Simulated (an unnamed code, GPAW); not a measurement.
# Accuracy in the optics of VS2 (model structure), part 2 of 2

Aim: to see which settings the spectrum of VS2 (model structure) depends on. The structure is a model built here, which may or may not match a known phase. The cell is first relaxed with the unnamed code.

GPAW 26.7.0; DFT, PBE, plane-wave PAW (GPAW data sets), scalar-relativistic, RPA, optical limit.

So far. Step 3 (Ground state): There are states at the Fermi level within the smearing, so the occupations stay smeared and the carriers get a Drude term. Step 6 (Fewer bands): The strongest peak hardly moves (4.074 to 4.076 eV).

## (7) One more variant

In this try the input is made faulty on purpose, to show what that does.

File df.py:

```python
from gpaw.response.df import DielectricFunction

df = DielectricFunction('full.gpw', frequencies={'type': 'nonlinear', 'domega0': 0.03, 'omega2': 8},
                        ecut=50,
                        eta=2.0,
                        nbands=45,
                        truncation='2D',
                        rate=0.1,
                        txt='df.txt')
for direction in ['x']:
    df.get_polarizability(xc='RPA', direction=direction, filename=f'df_{direction}.csv')
```

Run with:

```console
OMP_NUM_THREADS=1 python df.py
```

Numbers of over 12 decimals in the logs are rounded to 6 here.

The program printed:

```text
Using integrator: PointIntegrator
NonLinearFrequencyDescriptor(from 0.000 to 89.005 eV, 530 points)
Nonperiodic BCs:  [False False  True]
Using integrator: PointIntegrator
NonLinearFrequencyDescriptor(from 0.000 to 89.005 eV, 530 points)
Nonperiodic BCs:  [False False  True]
Using integrator: PointIntegrator

Calculating chi0 body with:
    Ground state adapter containing:
    Number of spins: 2
    Number of kpoints: 784
    Number of irreducible kpoints: 80
    Number of completely occupied states: 10
    Number of partially occupied states: 15

    Linear response parametrization:
    q_c: [0.0, 0.0, 0.0]
    Number of frequency points: 530
    Planewave cutoff: 50.0
    Number of bands: 45
    Number of planewaves: 123
    Broadening (eta): 2.0

Integrating chi0 body.

Symmetries of q_c:
    Direct symmetries (Uq -> q): 6
    Indirect symmetries (TUq -> q): 6
In total 12 allowed symmetries.

80 groups of equivalent kpoints. 89.795918% reduction.

Integral kind: spectral function

Calculating chi0 optical extensions with:
    Ground state adapter containing:
    Number of spins: 2
    Number of kpoints: 784
    Number of irreducible kpoints: 80
    Number of completely occupied states: 10
    Number of partially occupied states: 15

    Linear response parametrization:
    Number of frequency points: 530
    Planewave cutoff: 50.0
    Number of bands: 45
    Number of planewaves: 123
    Broadening (eta): 2.0
Integrating chi0 head and wings.

Symmetries of q_c:
    Direct symmetries (Uq -> q): 6
    Indirect symmetries (TUq -> q): 6
In total 12 allowed symmetries.

80 groups of equivalent kpoints. 89.795918% reduction.

Integral kind: spectral function wings

Calculating drude chi0 with:
    Number of frequency points:530
    Plasma frequency decay rate: 0.1 eV

    Ground state adapter containing:
    Number of spins: 2
    Number of kpoints: 784
    Number of irreducible kpoints: 80
    Number of completely occupied states: 10
    Number of partially occupied states: 15

Symmetries of q_c:
    Direct symmetries (Uq -> q): 6
    Indirect symmetries (TUq -> q): 6
In total 12 allowed symmetries.

80 groups of equivalent kpoints. 89.795918% reduction.

Integral kind: intraband
Plasma frequency:
[[1.9 -0.j 0.  +0.j 0.  -0.j]
 [0.  +0.j 1.9 -0.j 0.  +0.j]
 [0.  +0.j 0.  +0.j 0.01+0.j]]
```

The run finished. A setting was moved off its sound value on purpose, so it serves as a test and not as the result.

The fault put into the input: a broadening of electronvolts.

The cure is to go back to the base run's input.

The strongest peak, at 4.07 eV before, now lies at 10.7 eV. The lines are 2 eV wide here and 0.1 eV there, which moves peaks by itself.

The runs together. Absorbance of the free sheet against photon energy; read off at these points:

```
photon energy (eV)  sound run (%)  this run (%)
              0.50           4.49          2.80
              1.00           9.77          1.72
              1.50           5.48          2.27
              2.00           3.67          3.03
              2.50           5.03          3.80
              3.00           6.00          4.57
              3.50           8.38          5.32
              4.00           13.2          5.98
              4.07           13.4          6.07
              4.50           10.8          6.48
              5.00           11.5          6.75
              5.08           11.6          6.77
              5.50           8.99          6.81
              6.00           6.36          6.72
              6.50           4.79          6.59
              7.00           4.78          6.49
              7.50           3.61          6.50
              8.00           5.26          6.62
              8.50           7.32          6.86
              9.00           8.89          7.14
              9.50           9.05          7.42
             10.00          10.00          7.64
             10.50           10.8          7.76
             10.74           11.7          7.78
             10.88           12.0          7.77
             11.00           11.8          7.76
             11.50           9.08          7.63
             12.00           7.58          7.43
             12.50           6.78          7.20
             13.00           6.64          6.97
             13.43           7.32          6.77
             13.50           7.23          6.74
             14.00           6.88          6.52
             14.50           6.44          6.28
             15.00           5.27          6.04
             15.50           5.38          5.81
             16.00           4.80          5.59
             16.50           4.25          5.40
             17.00           4.43          5.23
             17.50           5.12          5.09
```

## (8) Local-field cutoff, 100 eV

The size of the dielectric matrix is changed.

File df.py:

```python
from gpaw.response.df import DielectricFunction

df = DielectricFunction('full.gpw', frequencies={'type': 'nonlinear', 'domega0': 0.03, 'omega2': 8},
                        ecut=100,
                        eta=0.1,
                        nbands=45,
                        truncation='2D',
                        rate=0.1,
                        txt='df.txt')
for direction in ['z']:
    df.get_polarizability(xc='RPA', direction=direction, filename=f'df_{direction}.csv')
```

Run with:

```console
OMP_NUM_THREADS=1 python df.py
```

The program printed:

```text
Using integrator: PointIntegrator
NonLinearFrequencyDescriptor(from 0.000 to 89.005 eV, 530 points)
Nonperiodic BCs:  [False False  True]
Using integrator: PointIntegrator
NonLinearFrequencyDescriptor(from 0.000 to 89.005 eV, 530 points)
Nonperiodic BCs:  [False False  True]
Using integrator: PointIntegrator

Calculating chi0 body with:
    Ground state adapter containing:
    Number of spins: 2
    Number of kpoints: 784
    Number of irreducible kpoints: 80
    Number of completely occupied states: 10
    Number of partially occupied states: 15

[...]
Integral kind: spectral function wings

Calculating drude chi0 with:
    Number of frequency points:530
    Plasma frequency decay rate: 0.1 eV

    Ground state adapter containing:
    Number of spins: 2
    Number of kpoints: 784
    Number of irreducible kpoints: 80
    Number of completely occupied states: 10
    Number of partially occupied states: 15

Symmetries of q_c:
    Direct symmetries (Uq -> q): 6
    Indirect symmetries (TUq -> q): 6
In total 12 allowed symmetries.

80 groups of equivalent kpoints. 89.795918% reduction.

Integral kind: intraband
Plasma frequency:
[[1.9 -0.j 0.  +0.j 0.  -0.j]
 [0.  +0.j 1.9 -0.j 0.  +0.j]
 [0.  +0.j 0.  +0.j 0.01+0.j]]
```

The Im polarisability per area has structure finer than the step of the table below, so its rows give means over 0.5 eV, whole bins alone (the curve runs from 0.305 to 17.7 eV). Peaks (eV: height): base run 7.04: 0.105, 8.03: 0.105, 10.95: 0.140, 13.86: 0.201; local-field cutoff, 100 eV 7.04: 0.104, 8.03: 0.103, 10.95: 0.141, 13.86: 0.207.

The runs together. The Im polarisability per area by photon energy; means over each step:

```
photon energy (eV)  base run (Å)  local-field cutoff, 100 eV (Å)
               1.0       0.00292                         0.00293
               1.5       0.00268                         0.00258
               2.0       0.00266                         0.00257
               2.5       0.00538                         0.00525
               3.0       0.00771                         0.00766
               3.5       0.00820                         0.00813
               4.0       0.00802                         0.00805
               4.5       0.00783                         0.00800
               5.0       0.00860                         0.00878
               5.5        0.0149                          0.0151
               6.0        0.0187                          0.0190
               6.5        0.0282                          0.0279
               7.0        0.0831                          0.0819
               7.5        0.0701                          0.0695
               8.0        0.0936                          0.0917
               8.5        0.0826                          0.0818
               9.0        0.0796                          0.0803
               9.5        0.0639                          0.0647
              10.0        0.0527                          0.0523
              10.5        0.0775                          0.0750
              11.0         0.127                           0.128
              11.5        0.0976                          0.0994
              12.0         0.110                           0.110
              12.5         0.149                           0.147
              13.0         0.180                           0.179
              13.5         0.185                           0.186
              14.0         0.189                           0.197
              14.5         0.158                           0.164
              15.0         0.153                           0.157
              15.5         0.190                           0.192
              16.0         0.195                           0.194
              16.5         0.244                           0.245
              17.0         0.288                           0.292
```

## (9) Carrier damping, 0.01 eV

The carriers' scattering rate is a typed number in the Drude term.

File df.py:

```python
from gpaw.response.df import DielectricFunction

df = DielectricFunction('full.gpw', frequencies={'type': 'nonlinear', 'domega0': 0.03, 'omega2': 8},
                        ecut=50,
                        eta=0.1,
                        nbands=45,
                        truncation='2D',
                        rate=0.01,
                        txt='df.txt')
for direction in ['x']:
    df.get_polarizability(xc='RPA', direction=direction, filename=f'df_{direction}.csv')
```

Run with:

```console
OMP_NUM_THREADS=1 python df.py
```

The program printed:

```text
Using integrator: PointIntegrator
NonLinearFrequencyDescriptor(from 0.000 to 89.005 eV, 530 points)
Nonperiodic BCs:  [False False  True]
Using integrator: PointIntegrator
NonLinearFrequencyDescriptor(from 0.000 to 89.005 eV, 530 points)
Nonperiodic BCs:  [False False  True]
Using integrator: PointIntegrator

Calculating chi0 body with:
    Ground state adapter containing:
    Number of spins: 2
    Number of kpoints: 784
    Number of irreducible kpoints: 80
    Number of completely occupied states: 10
    Number of partially occupied states: 15

[...]
Integral kind: spectral function wings

Calculating drude chi0 with:
    Number of frequency points:530
    Plasma frequency decay rate: 0.01 eV

    Ground state adapter containing:
    Number of spins: 2
    Number of kpoints: 784
    Number of irreducible kpoints: 80
    Number of completely occupied states: 10
    Number of partially occupied states: 15

Symmetries of q_c:
    Direct symmetries (Uq -> q): 6
    Indirect symmetries (TUq -> q): 6
In total 12 allowed symmetries.

80 groups of equivalent kpoints. 89.795918% reduction.

Integral kind: intraband
Plasma frequency:
[[1.9 -0.j 0.  +0.j 0.  -0.j]
 [0.  +0.j 1.9 -0.j 0.  +0.j]
 [0.  +0.j 0.  +0.j 0.01+0.j]]
```

Numbers from this step:

- strongest absorbance peak: 4.074 eV
- peak absorbance: 13.35 %

The runs together. The absorbance of the free sheet by photon energy; read off at these points:

```
photon energy (eV)  base run (%)  carrier damping, 0.01 eV (%)
              0.50          4.49                          2.35
              1.00          9.77                          9.27
              1.50          5.48                          5.23
              2.00          3.67                          3.52
              2.50          5.03                          4.94
              3.00          6.00                          5.94
              3.50          8.38                          8.34
              4.00          13.2                          13.2
              4.07          13.4                          13.3
              4.50          10.8                          10.8
              5.00          11.5                          11.5
              5.08          11.6                          11.6
              5.50          8.99                          8.98
              6.00          6.36                          6.34
              6.50          4.79                          4.77
              7.00          4.78                          4.77
              7.50          3.61                          3.60
              8.00          5.26                          5.25
              8.50          7.32                          7.31
              9.00          8.89                          8.88
              9.50          9.05                          9.05
             10.00         10.00                          9.99
             10.50          10.8                          10.8
             10.88          12.0                          11.9
             11.00          11.8                          11.8
             11.50          9.08                          9.07
             12.00          7.58                          7.57
             12.50          6.78                          6.77
             13.00          6.64                          6.64
             13.43          7.32                          7.32
             13.50          7.23                          7.23
             14.00          6.88                          6.88
             14.50          6.44                          6.44
             15.00          5.27                          5.26
             15.50          5.38                          5.38
             16.00          4.80                          4.80
             16.50          4.25                          4.24
             17.00          4.43                          4.43
             17.50          5.12                          5.12
```

The strongest peak stays at 4.07 eV.

## (10) Runs side by side

Missteps, static runs and runs along another axis are left out of this table.

The series side by side:

```
no.                       run  strongest absorbance peak (eV)
  1  dielectric function, RPA                           4.074
  2               fewer bands                           4.076
  3  carrier damping, 0.01 eV                           4.074
```

## (11) What came out

```
strongest absorbance peak : 4.07 eV
peak absorbance           : 13.4 %
```

In the base run the highest peak of the absorbance, the carriers’ rise at the lowest energies apart, is 13.4 % of normally incident light, at 4.07 eV (E ∥ x, up to 18 eV). The carriers' damping of 0.1 eV is typed, not computed; it shapes the response at the lowest energies. The magnetic state comes from one start and need not be the lowest. The sum runs over mesh points, so small or evenly spaced maxima can still be ripples of the mesh. The curves end at 18 eV, about where the summed bands run out. GPAW gives the polarisability directly, with the Coulomb interaction cut off across the sheet. In this version of GPAW the matrix elements of the optical limit are incomplete, which can lower ε − 1 by up to a tenth where first-row anions or d states rule, and shift it by more in d metals. GPAW's carrier term has the form −ωp²/(ω + i·rate)², which damps like twice the rate and fails at low energy, so the curves leave the lowest energies out.

[Machine, clock and banner lines and Python warnings are left out of the logs.]

[Logs are printed without paths, hosts, clocks, repeated set-up lines and the standing remarks that a program may print on its own settings, such as how far it seeks lower states.]

[Hosts, paths, dates, database ids (printed as entryN), source tags and the programs' standing remarks are cut or masked in the printed files.]
